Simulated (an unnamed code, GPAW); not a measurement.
# Optical response of a layer of TiSeS (model structure), part 2 of 2

Wanted: the polarisability per area and the absorbance of a TiSeS (model structure) sheet. The cell was made here by substitution or stacking, whether or not such a phase is known. The cell is first relaxed with the unnamed code.

GPAW 26.7.0; DFT, revPBE, plane-wave PAW (GPAW data sets), scalar-relativistic, RPA, optical limit.

So far: The structure; Relaxation.

## Step 3: Ground state

The self-consistent density comes first; it also tells whether there is a gap, which decides the occupations and the need for a Drude term.

This step: DFT, revPBE, plane-wave PAW (GPAW data sets), scalar-relativistic, ground state (GPAW 26.7.0).

The cell differs from the one that the last finished run ended in (c 30.186 → 19.035 Å).

Input file gs.py:

```python
from ase import Atoms
from ase.dft.bandgap import bandgap
from gpaw import GPAW, PW, FermiDirac

atoms = Atoms(['Se', 'Ti', 'S'],
              cell=[[3.499656298893, 0.000000005119, 0.000000000000],
                    [-1.749828153880, 3.030791256796, 0.000000000000],
                    [0.000000000000, 0.000000000000, 19.035220800000]],
              scaled_positions=[[0.000000000000, 0.000000000000, 0.578190454600],
                                [0.333333333333, 0.666666666667, 0.492374933200],
                                [0.666666666667, 0.333333333333, 0.421809545400]],
              pbc=[True, True, False])
atoms.calc = GPAW(mode=PW(500), xc='revPBE', kpts={'size': (7, 7, 1), 'gamma': True},
                  occupations=FermiDirac(0.05), maxiter=150, txt='gs.txt')
print('energy (eV)', atoms.get_potential_energy())
print('Fermi level (eV)', atoms.calc.get_fermi_level())
print('valence electrons', atoms.calc.get_number_of_electrons())
print('gap (eV)', bandgap(atoms.calc, output=None)[0])
print('direct gap (eV)', bandgap(atoms.calc, direct=True, output=None)[0])
atoms.calc.write('gs.gpw')
```

Command:

```console
$ OMP_NUM_THREADS=1 python gs.py
```

Numbers of over 12 decimals in the logs are rounded to 6 here.

Output:

```text
__  _  _
 | _ |_)|_||  |
 |__||  | ||/\| - 26.7.0

Versions:
  Python: 3.12.14
  ASE:    3.29.0
  Numpy:  2.5.5
  Scipy:  1.18.1
  Libxc:  7.0.0

Input parameters:
  mode=PW(ecut=500.0),
  kpts=MonkhorstPack(size=(7, 7, 1), gamma=True),
  maxiter=150,
  occupations=Occupations(name='fermi-dirac', width=0.05, fixmagmom=False),
  xc=XC(name='revPBE')

Diagonalizing LCAO Hamiltonian
Converting LCAO to pw mode

       Se
         Ti

            S

Atoms  # Å, Bohr magnetons
|   | symbol |         x |        y |         z |    initial magnetic moments |
| 0 |     Se |  0.000000 | 0.000000 | 11.005983 | ( 0.0000,  0.0000,  0.0000) |
| 1 |     Ti | -0.000000 | 2.020528 |  9.372466 | ( 0.0000,  0.0000,  0.0000) |
| 2 |      S |  1.749828 | 1.010264 |  8.029238 | ( 0.0000,  0.0000,  0.0000) |

Unit cell  # Å
| periodic |         x |        y |         z |   lengths |     angles |
|      yes |  3.499656 | 0.000000 |  0.000000 |  3.499656 |  90.000000 |
|      yes | -1.749828 | 3.030791 |  0.000000 |  3.499656 |  90.000000 |
|       no |  0.000000 | 0.000000 | 19.035221 | 19.035221 | 120.000000 |

Number of symmetries: 6
Symmetry operations  # r_c * U_cc + t_c -> r_c
|   | kind |            matrix            |
| 0 |  σ   |  1, 1, 0,  0,-1, 0,  0, 0, 1 |
| 1 |  E   |  1, 0, 0,  0, 1, 0,  0, 0, 1 |
| 2 |  C3  |  0, 1, 0, -1,-1, 0,  0, 0, 1 |
| 3 |  σ   |  0,-1, 0, -1, 0, 0,  0, 0, 1 |
| 4 |  σ   | -1, 0, 0,  1, 1, 0,  0, 0, 1 |
| 5 |  C3  | -1,-1, 0,  1, 0, 0,  0, 0, 1 |

BZ-sampling:
  Number of BZ points: 49
  Number of IBZ points: 8

  Monkhorst-Pack size: [7, 7, 1]
  Monkhorst-Pack shift: [0, 0, 0]

K-points  # in reciprocal-cell coordinates
|   |                                coordinates |     weight |
| 0 | (  0.00000000,   0.00000000,   0.00000000) | 0.02040816 |
| 1 | (  0.14285714,   0.00000000,   0.00000000) | 0.12244898 |
| 2 | (  0.28571429,  -0.14285714,   0.00000000) | 0.12244898 |
| 3 | (  0.28571429,   0.00000000,   0.00000000) | 0.12244898 |
| 4 | (  0.42857143,  -0.14285714,   0.00000000) | 0.24489796 |
| 5 | (  0.42857143,   0.00000000,   0.00000000) | 0.12244898 |
| 6 | (  0.42857143,   0.28571429,   0.00000000) | 0.12244898 |
| 7 | (  0.42857143,   0.42857143,   0.00000000) | 0.12244898 |

Plane wave coefficients: 5161
Cutoff: 500.0 eV

Spin-components: 1 (collinear spins)
Bands:           19
Projectors:      16
Spin-degeneracy: 2
Datatype:        complex128

Parallelization:
  kpt:    1
  domain: 1
  band:   1

Density:
  Valence electrons: 24.0
  Components: 1
  Grid points: [ 20  20 100]
  Charge: 0.0  # |e|

Potential:
  Grid points: [ 20  20 100]

species:
  Se:
    name:    Selenium
    id:
    Z:       34.0
    valence: 6
    core:    28
    charge:  0.0  # [|e|]
    compensation charges:
      type: gauss
      rc: 0.27  # [Å]
      lmax: 2
    cutoffs:
      filter: 1.77  # [Å]
      core: 2.67  # [Å]
    projectors
    | kind |    occ | energy [eV] | rcut [Å] |
    |   4s |  2.000 |     -17.218 |    0.847 |
    |   4p |  4.000 |      -6.473 |    1.005 |
    |    s |        |       9.994 |    0.847 |
    |    p |        |      20.738 |    1.005 |
    |    d |        |       0.000 |    0.847 |

    Using partial waves for Se as LCAO basis

  Ti:
    name:    Titanium
    id:
    Z:       22.0
    valence: 12
    core:    10
    charge:  0.0  # [|e|]
    compensation charges:
      type: gauss
      rc: 0.38  # [Å]
      lmax: 2
    cutoffs:
      filter: 2.23  # [Å]
      core: 1.02  # [Å]
    projectors
    | kind |    occ | energy [eV] | rcut [Å] |
    |   3s |  2.000 |     -62.686 |    1.270 |
    |   4s |  2.000 |      -4.427 |    1.270 |
    |   3p |  6.000 |     -38.877 |    1.058 |
    |   4p |  0.000 |      -1.455 |    1.058 |
    |   3d |  2.000 |      -4.209 |    1.058 |
    |    d |        |      23.002 |    1.058 |

    Using partial waves for Ti as LCAO basis

  S:
    name:    Sulfur
    id:
    Z:       16.0
    valence: 6
    core:    10
    charge:  0.0  # [|e|]
    compensation charges:
      type: gauss
      rc: 0.24  # [Å]
      lmax: 2
    cutoffs:
      filter: 1.77  # [Å]
      core: 1.66  # [Å]
    projectors
    | kind |    occ | energy [eV] | rcut [Å] |
    |   3s |  2.000 |     -17.230 |    0.974 |
    |   3p |  4.000 |      -6.978 |    0.979 |
    |    s |        |       9.981 |    0.974 |
    |    p |        |      20.234 |    0.979 |
    |    d |        |       0.000 |    0.900 |

    Using partial waves for S as LCAO basis

Reference energy: -100195.979865  # eV

eigensolver:
  PPCG
  Converge bands: occupied
  niter=2

density mixing:
  MSR1-Mixer
  Pratt-step length: 0.05
  Maximum mixing coefficient: 0.75
  Old densities: 10
  SVD Regularization: 0.005
  Good broyden scale: 1.0
  Trust region scale: 1.0
  Backstep threshold: 4.0
  History deletion threshold: 6.0
  Fourier metric: weight=20.0, sigma=0.015

occupation numbers:
  Fermi-Dirac:
    width: 0.0500  # eV

poisson solver:
  ecut: 4000.0  # eV

xc functional:
  name: revPBE with 2 nearest neighbor stencil

convergence criteria:
- Maximum [total energy] change in last 3 cyles: 0.0005 eV / valence electron
- Maximum integral of absolute [dens]ity change: 0.0001 electrons / valence electron
- Maximum integral of absolute [eigenst]ate change: 4e-08 eV^2 / valence electron
maximum number of iterations: 150

SCF iterations
|iter     |      energy | eigst |  dens |
|iter:   1||  -17.640618 | +0.02 |       |
|iter:   2||  -17.423572 | -1.79 | -1.06 |
|iter:   3||  -17.019027 | -1.49 | -1.13 |
|iter:   4||  -17.066395 | -1.92 | -1.49 |
|iter:   5||  -17.025174 | -2.05 | -1.60 |
|iter:   6||  -17.022603 | -3.06 | -1.83 |
|iter:   7||  -17.022048c| -3.84 | -2.53 |
|iter:   8||  -17.021996c| -4.72 | -2.95 |
|iter:   9||  -17.022001c| -5.24 | -3.43 |
|iter:  10||  -17.022001c| -5.88 | -4.21c|
|iter:  11||  -17.022001c| -6.26 | -4.71c|
|iter:  12||  -17.022001c| -6.76 | -5.36c|
|iter:  13||  -17.022001c| -7.12 | -5.94c|
|iter:  14||  -17.022001c| -7.47c| -6.27c|

Converged in 14 steps
Energy contributions relative to reference atoms: (reference = -100195.979865)

Energy contributions:
  Kinetic:          20.139120
  Coulomb:         -22.671606
  Zero:              0.059075
  External:          0.000000
  Xc:              -14.544248
  Entropy:          -0.008687
  Spinorbit:         0.000000
  ----------------------------
  Free energy:     -17.026345
  Extrapolated:    -17.022001

dipole moment: (-7.172664, -10.719219, 0.007485)  # |e|*Ang

Fermi level: -1.821
Eigenvalues  # (at kpt = [0.000, 0.000, 0.000])
| band index |      eig [eV] | occ [0-2] |
|          0 |       -59.725 |     2.000 |
|        ... |               |           |
|          2 |       -35.878 |     2.000 |
|          3 |       -35.878 |     2.000 |
|          4 |       -15.447 |     2.000 |
|          5 |       -14.425 |     2.000 |
|          6 |        -6.394 |     2.000 |
|          7 |        -4.560 |     2.000 |
|          8 |        -4.560 |     2.000 |
|          9 |        -3.380 |     2.000 |
|         10 |        -1.598 |     0.023 |
|         11 |        -1.598 |     0.023 |
|         12 |        -1.451 |     0.001 |
|         13 |        -1.451 |     0.001 |
|         14 |        -0.867 |     0.000 |
|         15 |         1.543 |     0.000 |
|         16 |         1.543 |     0.000 |
|         17 |         2.822 |     0.000 |
|         18 |         3.225 |     0.000 |

No gap
No difference between direct/indirect transitions
vacuum-level: 3.534  # V

--- standard output ---
energy (eV) -17.022001
Fermi level (eV) -1.820837
valence electrons 24.0
gap (eV) 0.0
direct gap (eV) 0.0
```

Read-outs, printed or worked out from the files:

```
energy       : -17.02 eV
Fermi energy : -1.821 eV
electrons    : 24
```

There are states at the Fermi level within the smearing, so the occupations stay smeared and the carriers get a Drude term.

## Step 4: Bands for the response

At the fixed density, many empty bands are solved on the mesh of the response, since the spectrum sums over them.

This step: DFT, revPBE, plane-wave PAW (GPAW data sets), scalar-relativistic, bands at fixed density (GPAW 26.7.0).

Input file nscf.py:

```python
from ase.dft.bandgap import bandgap
from gpaw import GPAW, FermiDirac

calc = GPAW('gs.gpw').fixed_density(kpts={'size': (30, 30, 1), 'gamma': True}, nbands=54, convergence={'bands': 48},
                                    occupations=FermiDirac(0.05), txt='nscf.txt')
print('gap (eV)', bandgap(calc, output=None)[0])
print('direct gap (eV)', bandgap(calc, direct=True, output=None)[0])
print('top band over the Fermi level (eV)', min(calc.get_eigenvalues(kpt=k)[47] for k in range(len(calc.get_ibz_k_points()))) - calc.get_fermi_level())
calc.write('full.gpw', mode='all')
```

Command:

```console
$ OMP_NUM_THREADS=1 python nscf.py
```

Output:

```text
Diagonalizing LCAO Hamiltonian
Converting LCAO to pw mode
convergence criteria:
- Maximum integral of absolute [eigenst]ate change: 4e-08 eV^2 / valence electron
maximum number of iterations: 150

SCF iterations
|iter     |      energy | eigst |  dens |
|iter:   1||             | +3.49 |       |
|iter:   2||             | +2.09 |       |
|iter:   3||             | +1.18 |       |
|iter:   4||             | +0.09 |       |
|iter:   5||             | -0.91 |       |
|iter:   6||             | -1.80 |       |
|iter:   7||             | -2.61 |       |
|iter:   8||             | -3.37 |       |
|iter:   9||             | -4.06 |       |
|iter:  10||             | -4.64 |       |
|iter:  11||             | -5.11 |       |
|iter:  12||             | -5.52 |       |
|iter:  13||             | -5.89 |       |
|iter:  14||             | -6.29 |       |
|iter:  15||             | -6.65 |       |
|iter:  16||             | -7.00 |       |
|iter:  17||             | -7.35 |       |
|iter:  18||             | -7.76c|       |
SCF steps: 18
  __  _  _
 | _ |_)|_||  |
 |__||  | ||/\| - 26.7.0

Versions:
  Python: 3.12.14
  ASE:    3.29.0
  Numpy:  2.5.5
  Scipy:  1.18.1
  Libxc:  7.0.0

Input parameters:
  mode=PW(ecut=500.0),
  convergence={'bands': 48},
  gpts=array([ 20,  20, 100]),
  kpts=MonkhorstPack(size=(30, 30, 1), gamma=True),
  maxiter=150,
  nbands=54,
  occupations=Occupations(name='fermi-dirac', width=0.05, fixmagmom=False),
  parallel={},
  xc=XC(name='revPBE')

--- standard output ---
gap (eV) 0.0
direct gap (eV) 0.0
top band over the Fermi level (eV) 17.259917
```

## Step 5: Dielectric function, RPA

Local fields let the induced charge screen the field inside the cell, which as a rule lowers ε, most along directions where the density is uneven.

This step: DFT, revPBE, plane-wave PAW (GPAW data sets), scalar-relativistic, RPA, optical limit (GPAW 26.7.0).

Input file df.py:

```python
from gpaw.response.df import DielectricFunction

df = DielectricFunction('full.gpw', frequencies={'type': 'nonlinear', 'domega0': 0.03, 'omega2': 8},
                        ecut=50,
                        eta=0.15,
                        nbands=48,
                        truncation='2D',
                        rate=0.1,
                        txt='df.txt')
for direction in ['x', 'z']:
    df.get_polarizability(xc='RPA', direction=direction, filename=f'df_{direction}.csv')
```

Command:

```console
$ OMP_NUM_THREADS=1 python df.py
```

Output:

```text
Using integrator: PointIntegrator
NonLinearFrequencyDescriptor(from 0.000 to 79.533 eV, 519 points)
Nonperiodic BCs:  [False False  True]
Using integrator: PointIntegrator
NonLinearFrequencyDescriptor(from 0.000 to 79.533 eV, 519 points)
Nonperiodic BCs:  [False False  True]
Using integrator: PointIntegrator

Calculating chi0 body with:
    Ground state adapter containing:
    Number of spins: 1
    Number of kpoints: 900
    Number of irreducible kpoints: 91
    Number of completely occupied states: 10
    Number of partially occupied states: 14

    Linear response parametrization:
    q_c: [0.0, 0.0, 0.0]
    Number of frequency points: 519
    Planewave cutoff: 50.0
    Number of bands: 48
    Number of planewaves: 153
    Broadening (eta): 0.15

Integrating chi0 body.

Symmetries of q_c:
    Direct symmetries (Uq -> q): 6
    Indirect symmetries (TUq -> q): 6
In total 12 allowed symmetries.

91 groups of equivalent kpoints. 89.888889% reduction.

Integral kind: spectral function

Calculating chi0 optical extensions with:
    Ground state adapter containing:
    Number of spins: 1
    Number of kpoints: 900
    Number of irreducible kpoints: 91
    Number of completely occupied states: 10
    Number of partially occupied states: 14

    Linear response parametrization:
    Number of frequency points: 519
    Planewave cutoff: 50.0
    Number of bands: 48
    Number of planewaves: 153
    Broadening (eta): 0.15
Integrating chi0 head and wings.

Symmetries of q_c:
    Direct symmetries (Uq -> q): 6
    Indirect symmetries (TUq -> q): 6
In total 12 allowed symmetries.

91 groups of equivalent kpoints. 89.888889% reduction.

Integral kind: spectral function wings

Calculating drude chi0 with:
    Number of frequency points:519
    Plasma frequency decay rate: 0.1 eV

    Ground state adapter containing:
    Number of spins: 1
    Number of kpoints: 900
    Number of irreducible kpoints: 91
    Number of completely occupied states: 10
    Number of partially occupied states: 14

Symmetries of q_c:
    Direct symmetries (Uq -> q): 6
    Indirect symmetries (TUq -> q): 6
In total 12 allowed symmetries.

91 groups of equivalent kpoints. 89.888889% reduction.

Integral kind: intraband
Plasma frequency:
[[1.15-0.j 0.  -0.j 0.  +0.j]
 [0.  -0.j 1.15-0.j 0.  +0.j]
 [0.  +0.j 0.  +0.j 0.  -0.j]]
```

Numbers from this step:

| Quantity | Value |
| --- | --- |
| strongest absorbance peak | 4.374 eV |
| peak absorbance | 11.07 % |

Some rows of df_x.csv (energy; Re and Im without local fields; Re and Im with them):

```text
0.000000, 217.871629, -0.000000, 217.360949, -0.000000
0.460735, 4.035593, 7.611832, 3.547336, 7.531929
0.943989, 7.576314, 8.435573, 7.080937, 8.138044
1.451455, -1.481953, 11.269685, -1.348201, 11.381161
1.984998, 0.187199, 3.631194, -0.208192, 3.535009
2.546682, 1.669715, 3.753522, 1.408394, 3.484168
3.138794, 2.253486, 3.521245, 2.017591, 3.295850
3.763875, 1.726253, 5.605240, 1.472694, 5.008823
4.424758, -0.717082, 4.704046, -0.492398, 4.432968
5.124608, -1.348674, 2.560273, -1.346154, 2.654954
5.866977, -1.234173, 1.713978, -1.334912, 1.698517
6.655862, -0.425200, 0.916282, -0.590818, 0.894996
7.495775, 0.189064, 1.463199, -0.057073, 1.424248
8.391833, 0.559806, 1.426724, 0.241938, 1.225389
9.349861, 0.040089, 2.032779, -0.230619, 1.651894
10.376517, -0.687653, 2.247983, -0.643767, 1.596617
11.479449, -0.915968, 1.525402, -0.682041, 0.982714
12.667487, -1.095997, 1.098863, -0.669504, 0.858764
13.950874, -1.133122, 0.780108, -0.603348, 0.772202
```

The absorbance of the free sheet, E ∥ x has structure finer than the step of the table below, so its rows give means over 0.5 eV, whole bins alone (the curve runs from 0.305 to 15.0 eV). Peaks (eV: height): 1.38: 10.3, 4.38: 11.1, 10.10: 10.1.

The absorbance of the free sheet, E ∥ x by photon energy; means over each step:

photon energy (eV), absorbance of the free sheet, E ∥ x (%) and a bar from the least value:
```
      1.0        5.5 #######
      1.5        8.3 ###################
      2.0        4.5 ###
      2.5        5.0 ####
      3.0        5.8 ########
      3.5        8.4 ###################
      4.0       10.9 ##############################
      4.5       10.9 ##############################
      5.0        8.9 #####################
      5.5        7.6 ################
      6.0        5.5 #######
      6.5        4.0 #
      7.0        3.9 
      7.5        5.9 ########
      8.0        5.5 #######
      8.5        6.9 #############
      9.0        8.8 #####################
      9.5        8.8 #####################
     10.0        9.6 ########################
     10.5        9.2 ######################
     11.0        7.5 ###############
     11.5        6.7 ############
     12.0        6.6 ############
     12.5        6.9 #############
     13.0        6.1 #########
     13.5        6.1 #########
     14.0        6.3 ##########
     14.5        5.6 #######
```

The Im polarisability per area has structure finer than the step of the table below, so its rows give means over 0.5 eV, whole bins alone (the curve runs from 0.305 to 15.0 eV). Peaks (eV: height): E ∥ x 1.35: 13.4, 3.81: 5.08; E ∥ z 7.97: 0.150, 12.10: 0.230.

Table of Im polarisability per area by photon energy; means over each step:

| photon energy (eV) | E ∥ x (Å) | E ∥ z (Å) |
| --- | --- | --- |
| 1.0 | 9.00 | 7.3e-4 |
| 1.5 | 9.83 | 0.00145 |
| 2.0 | 3.75 | 0.00261 |
| 2.5 | 3.27 | 0.00657 |
| 3.0 | 3.23 | 0.00643 |
| 3.5 | 4.14 | 0.00702 |
| 4.0 | 4.81 | 0.00955 |
| 4.5 | 4.30 | 0.0104 |
| 5.0 | 3.08 | 0.0121 |
| 5.5 | 2.38 | 0.0153 |
| 6.0 | 1.52 | 0.0342 |
| 6.5 | 1.02 | 0.0616 |
| 7.0 | 0.912 | 0.0651 |
| 7.5 | 1.31 | 0.0823 |
| 8.0 | 1.15 | 0.128 |
| 8.5 | 1.37 | 0.0868 |
| 9.0 | 1.69 | 0.0700 |
| 9.5 | 1.60 | 0.0815 |
| 10.0 | 1.67 | 0.118 |
| 10.5 | 1.51 | 0.143 |
| 11.0 | 1.16 | 0.158 |
| 11.5 | 0.979 | 0.194 |
| 12.0 | 0.931 | 0.222 |
| 12.5 | 0.928 | 0.200 |
| 13.0 | 0.781 | 0.189 |
| 13.5 | 0.754 | 0.176 |
| 14.0 | 0.751 | 0.173 |
| 14.5 | 0.647 | 0.190 |

Table of Re polarisability per area by photon energy:

| photon energy (eV) | E ∥ x (Å) | E ∥ z (Å) |
| --- | --- | --- |
| 0.5 | 4.69 | 0.365 |
| 1.0 | 7.21 | 0.367 |
| 1.5 | -2.02 | 0.369 |
| 2.0 | -0.129 | 0.373 |
| 2.5 | 1.48 | 0.377 |
| 3.0 | 1.74 | 0.377 |
| 3.5 | 1.96 | 0.384 |
| 4.0 | 0.413 | 0.389 |
| 4.5 | -0.671 | 0.396 |
| 5.0 | -1.52 | 0.407 |
| 5.5 | -1.51 | 0.423 |
| 6.0 | -1.24 | 0.450 |
| 6.5 | -0.794 | 0.433 |
| 7.0 | -0.113 | 0.451 |
| 7.5 | -0.0632 | 0.443 |
| 8.0 | 0.00686 | 0.419 |
| 8.5 | 0.321 | 0.403 |
| 9.0 | -0.0148 | 0.432 |
| 9.5 | -0.262 | 0.472 |
| 10.0 | -0.303 | 0.482 |
| 10.5 | -0.707 | 0.477 |
| 11.0 | -0.791 | 0.490 |
| 11.5 | -0.678 | 0.490 |
| 12.0 | -0.571 | 0.463 |
| 12.5 | -0.668 | 0.437 |
| 13.0 | -0.622 | 0.438 |
| 13.5 | -0.561 | 0.467 |
| 14.0 | -0.615 | 0.487 |
| 14.5 | -0.621 | 0.547 |

## Step 6: Outcome

```yaml
strongest_absorbance_peak: 4.37 eV
peak_absorbance: 11.1 %
```

What this shows: At this level (revPBE, RPA) the TiSeS sheet is metallic or nearly so and absorbs 4.2 % of green light at normal incidence. In the base run the highest peak of the absorbance, the carriers’ rise at the lowest energies apart, is 11.1 % of normally incident light, at 4.37 eV (E ∥ x, up to 15 eV). The carriers' damping of 0.1 eV is typed, not computed; it shapes the response at the lowest energies. The run has no spin polarisation; magnetic order or correlation, untested here, could change the spectrum. The sum runs over mesh points, so small or evenly spaced maxima can still be ripples of the mesh. GPAW gives the polarisability directly, with the Coulomb interaction cut off across the sheet. In this version of GPAW the matrix elements of the optical limit are incomplete, which can lower ε − 1 by up to a tenth where first-row anions or d states rule, and shift it by more in d metals. GPAW's carrier term has the form −ωp²/(ω + i·rate)², which damps like twice the rate and fails at low energy, so the curves leave the lowest energies out.

[Machine, clock and banner lines and Python warnings are left out of the logs.]

[Logs are printed without paths, hosts, clocks, repeated set-up lines and the standing remarks that a program may print on its own settings, such as how far it seeks lower states.]

[Hosts, paths, dates, database ids (printed as entryN), source tags and the programs' standing remarks are cut or masked in the printed files.]
